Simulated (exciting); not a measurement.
The O K edge of atom 3 in HfPbO3, space group Pm-3m, with 2 Hf at 2.08 Å (linear, site symmetry 4/mmm), was computed at 2 levels: exchange and screened direct term (singlet BSE) and independent particles. Common settings: exciting, all-electron LAPW+lo, LDA, 4×4×4 shifted k points, 31 conduction bands, |G+q| up to 3 bohr⁻¹, full RPA screening with nempty = 57, Lorentzian half width 0.45 eV.

Energy from the Kohn–Sham onset, core level to the lowest empty state found on the meshes used; all runs on one relative scale:

| E (eV) | run 1 | run 2 |
| --- | --- | --- |
| -3.5 | 0.01 | 0.03 |
| -3.0 | 0.02 | 0.03 |
| -2.5 | 0.02 | 0.04 |
| -2.0 | 0.02 | 0.06 |
| -1.5 | 0.03 | 0.08 |
| -1.0 | 0.04 | 0.13 |
| -0.5 | 0.05 | 0.23 |
| 0.0 | 0.07 | 0.51 |
| 0.5 | 0.13 | 1.10 |
| 1.0 | 0.24 | 1.26 |
| 1.5 | 0.35 | 1.06 |
| 2.0 | 0.57 | 0.68 |
| 2.5 | 0.76 | 0.50 |
| 3.0 | 0.80 | 0.44 |
| 3.5 | 0.61 | 0.35 |
| 4.0 | 0.60 | 0.24 |
| 4.5 | 0.56 | 0.19 |
| 5.0 | 0.42 | 0.17 |
| 5.5 | 0.27 | 0.21 |
| 6.0 | 0.16 | 0.41 |
| 6.5 | 0.15 | 0.49 |
| 7.0 | 0.18 | 0.47 |
| 7.5 | 0.22 | 0.50 |
| 8.0 | 0.22 | 0.73 |
| 8.5 | 0.26 | 0.97 |
| 9.0 | 0.34 | 0.70 |
| 9.5 | 0.50 | 0.50 |
| 10.0 | 0.83 | 0.45 |
| 10.5 | 0.93 | 0.44 |
| 11.0 | 0.86 | 0.39 |
| 11.5 | 0.73 | 0.31 |
| 12.0 | 0.56 | 0.25 |
| 12.5 | 0.44 | 0.21 |
| 13.0 | 0.34 | 0.21 |
| 13.5 | 0.27 | 0.23 |
| 14.0 | 0.27 | 0.24 |
| 14.5 | 0.26 | 0.29 |
| 15.0 | 0.30 | 0.38 |
| 15.5 | 0.36 | 0.42 |
| 16.0 | 0.46 | 0.36 |
| 16.5 | 0.53 | 0.29 |
| 17.0 | 0.53 | 0.22 |
| 17.5 | 0.42 | 0.19 |
| 18.0 | 0.34 | 0.18 |
| 18.5 | 0.31 | 0.16 |
| 19.0 | 0.27 | 0.13 |
| 19.5 | 0.22 | 0.12 |
| 20.0 | 0.20 | 0.09 |
| 20.5 | 0.14 | 0.08 |
| 21.0 | 0.13 | 0.09 |

Q: Which run is which, and why?

Run 1: independent particles; highest local maximum in the window at 10.4 eV. Run 2: exchange and screened direct term (singlet BSE); highest local maximum in the window at 1.0 eV. The attractive direct term pulls weight down: the curves pass 0.19 at 0.8 and -0.6 eV in the order of the runs. Fine structure above the first lines is partly noise of the 64-point mesh.

Wall times in the study that this comes from, which may hold more runs than are used here (exciting, LDA, LAPW, HfPbO3, 5 atoms), on shared hosts:

| run | k-mesh | empty bands | hardware | runs | wall time |
| --- | --- | --- | --- | --- | --- |
| SCF | 4×4×4 | – | 2 MPI ranks of Intel Xeon at 2.50GHz (Skylake/Cascade Lake) | 2 | 4.2 to 4.5 min each |
| core-level BSE | 4×4×4 | 31 | 2 MPI ranks of Intel Xeon at 2.50GHz (Skylake/Cascade Lake) | 1 | 83 min |
| independent-particle core spectrum, from stored matrix elements | 4×4×4 | 31 | 2 threads of Intel Xeon at 2.50GHz (Skylake/Cascade Lake) | 1 | 7.5 s |
| core-level BSE without the direct term, from stored matrix elements | 4×4×4 | 31 | 2 threads of Intel Xeon at 2.50GHz (Skylake/Cascade Lake) | 1 | 2 min |
| core-level BSE without exchange, from stored matrix elements | 4×4×4 | 31 | 2 threads of Intel Xeon at 2.50GHz (Skylake/Cascade Lake) | 1 | 2 min |
| SCF (altered settings) | 4×4×4 | – | 2 MPI ranks of Intel Xeon at 2.50GHz (Skylake/Cascade Lake) | 1 | 2.2 min |
| core-level BSE (altered settings) | 2×2×2 | 31 | 2 MPI ranks of Intel Xeon at 2.50GHz (Skylake/Cascade Lake) | 1 | 6.4 min |

Each time is that of one step. Some steps read the files of earlier runs, which need not all be listed here.

[Hosts, paths, dates, database ids (printed as entryN), source tags and the programs' standing remarks are cut or masked in the printed files.]
